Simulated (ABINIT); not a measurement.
A series of runs on BN (P6_3mc).

The database entry behind the starting cell has ideal inner coordinates that were not refined, so it need not match the best structure at ambient conditions.

```xyz
4
Lattice="2.5360 0.0000 0.0000 -1.2680 2.1962 0.0000 0.0000 0.0000 4.1990" Properties=species:S:1:pos:R:3 pbc="T T T"
B     1.2680    0.7321    0.0000
B     0.0000    1.4642    2.0995
N     1.2680    0.7321    1.5746
N     0.0000    1.4642    3.6741
```

The cell and positions come from the Crystallography Open Database and are kept as given unless a step says otherwise. This is not the form that BN usually takes at ambient conditions.

G0W0 on LDA (6×6×4 mesh, Godby-Needs plasmon pole), bands and screening cutoff raised together. Program: ABINIT 10.8.3.

```
                             run  1000 / bands  G0W0 gap (eV)
601 bands, screening to 598.7 eV         1.664          7.130
417 bands, screening to 466.9 eV         2.398          7.107
283 bands, screening to 359.2 eV         3.534          7.067
187 bands, screening to 269.4 eV         5.348          7.005
 82 bands, screening to 149.7 eV          12.2          6.801
```

Question: Fit the values against 1000 / bands by a straight line and predict the withheld run, 125 bands, screening to 203.5 eV (1000 / bands = 8). How good is the prediction?

Least squares: the means are x = 5.028 and y = 7.022 eV; Σ(x − x̄)(y − ȳ) = -2.243 and Σ(x − x̄)² = 71.94, so the slope is -0.03119.

G0W0: 7.179 −0.0312 x eV, with an r.m.s. residual of 0.004 eV. It predicts 6.929 eV; the run gave 6.913 eV, a miss of −0.016 eV, 5 % of the range of the series. The prediction is good.

The intercept estimates the gap at the basis limit on this mesh.

Limits: not at the basis limit; coarse k mesh.

Wall times in the study that this comes from, which may hold more runs than are used here (ABINIT, LDA, BN, 4 atoms, cutoff 36 Ha), all on 8 MPI ranks of Arm Neoverse V1, shared host:

| run | k-mesh | bands | screening cutoff | frequencies | wall time |
| --- | --- | --- | --- | --- | --- |
| SCF | 9×9×6 | – | – | – | 5.9 s |
| states at fixed density | 6×6×4 | 609 | – | – | 19 s |
| screening | 6×6×4 | 82 | 5.5 Ha | plasmon pole | 18 s |
| G0W0 self-energy | 6×6×4 | 82 | 5.5 Ha | plasmon pole | 8.1 s |
| screening | 6×6×4 | 125 | 7.5 Ha | plasmon pole | 38 s |
| G0W0 self-energy | 6×6×4 | 125 | 7.5 Ha | plasmon pole | 19 s |
| screening | 6×6×4 | 187 | 9.9 Ha | plasmon pole | 1.8 min |
| G0W0 self-energy | 6×6×4 | 187 | 9.9 Ha | plasmon pole | 67 s |
| screening | 6×6×4 | 283 | 13.2 Ha | plasmon pole | 4.3 min |
| G0W0 self-energy | 6×6×4 | 283 | 13.2 Ha | plasmon pole | 3.6 min |
| screening | 6×6×4 | 417 | 17.2 Ha | plasmon pole | 12 min |
| G0W0 self-energy | 6×6×4 | 417 | 17.2 Ha | plasmon pole | 11 min |
| screening | 6×6×4 | 601 | 22 Ha | plasmon pole | 34 min |
| G0W0 self-energy | 6×6×4 | 601 | 22 Ha | plasmon pole | 31 min |

Each time is that of one step. Some steps read the files of earlier runs, which need not all be listed here.

[Paths, hosts, dates, memory and timing lines, banners, echoed tables and standing remarks are left out of the program output.]

[Logs are printed without paths, hosts, clocks, repeated set-up lines and the standing remarks that a program may print on its own settings, such as how far it seeks lower states.]

[Runs of the session that timed out or met a known fault of the program may be left out.]

[Hosts, paths, dates, database ids (printed as entryN), source tags and the programs' standing remarks are cut or masked in the printed files.]

[G0W0 gaps are taken among the corrected bands and points alone; a level outside them can change the order at an edge.]

[Where the unnamed code stands beside ABINIT at settings called matched, ABINIT's density can come from a denser mesh and the files from another edition; pairs whose starting gaps differed by over 0.03 eV were left out, so agreement reads better than it is.]
